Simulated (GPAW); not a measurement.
Two runs on Mg2Si (Fm-3m).

```xyz
3
Lattice="0.0000 3.1750 3.1750 3.1750 0.0000 3.1750 3.1750 3.1750 0.0000" Properties=species:S:1:pos:R:3 pbc="T T T"
Mg    1.5875    1.5875    1.5875
Mg    4.7625    4.7625    4.7625
Si    0.0000    0.0000    0.0000
```

The cell and positions come from the Crystallography Open Database and are kept as given unless a step says otherwise.

The first (GPAW, G0W0 on PBE, PAW, 4×4×4 mesh, 351 bands, screening to 180 eV, Godby-Needs plasmon pole) moved the gap on the mesh from 0.20 eV to 0.61 eV.

What gap does the second give (GPAW, one-shot Hartree-Fock on PBE, PAW, 4×4×4 mesh, static)?

4.69 eV, that is +4.08 eV from the first. Without screening, exchange opens the gap far too much.

The 4×4×4 mesh is coarse for this cell, which bears on the long-range parts of exchange and screening.

Wall times in the study that this comes from, which may hold more runs than are used here (GPAW, Mg2Si, 3 atoms, cutoff 450 eV), all on 8 MPI ranks of Intel Xeon Platinum 8259CL at 2.50GHz (Skylake/Cascade Lake), shared host:

| run | level | k-mesh | bands | screening cutoff | frequencies | wall time |
| --- | --- | --- | --- | --- | --- | --- |
| SCF | PBE | 6×6×6 | – | – | – | 7 s |
| states at fixed density | PBE | 4×4×4 | 765 | – | – | 9.2 s |
| G0W0 | PBE | 4×4×4 | 351 | 180 eV | plasmon pole | 3.3 min |
| hybrid levels | Hartree-Fock on PBE | 4×4×4 | – | – | – | 5.2 s |

Each time is that of one step. Some steps read the files of earlier runs, which need not all be listed here.

[Paths, hosts, dates, memory and timing lines, banners, echoed tables and standing remarks are left out of the program output.]

[Logs are printed without paths, hosts, clocks, repeated set-up lines and the standing remarks that a program may print on its own settings, such as how far it seeks lower states.]

[Runs of the session that timed out or met a known fault of the program may be left out.]

[Hosts, paths, dates, database ids (printed as entryN), source tags and the programs' standing remarks are cut or masked in the printed files.]
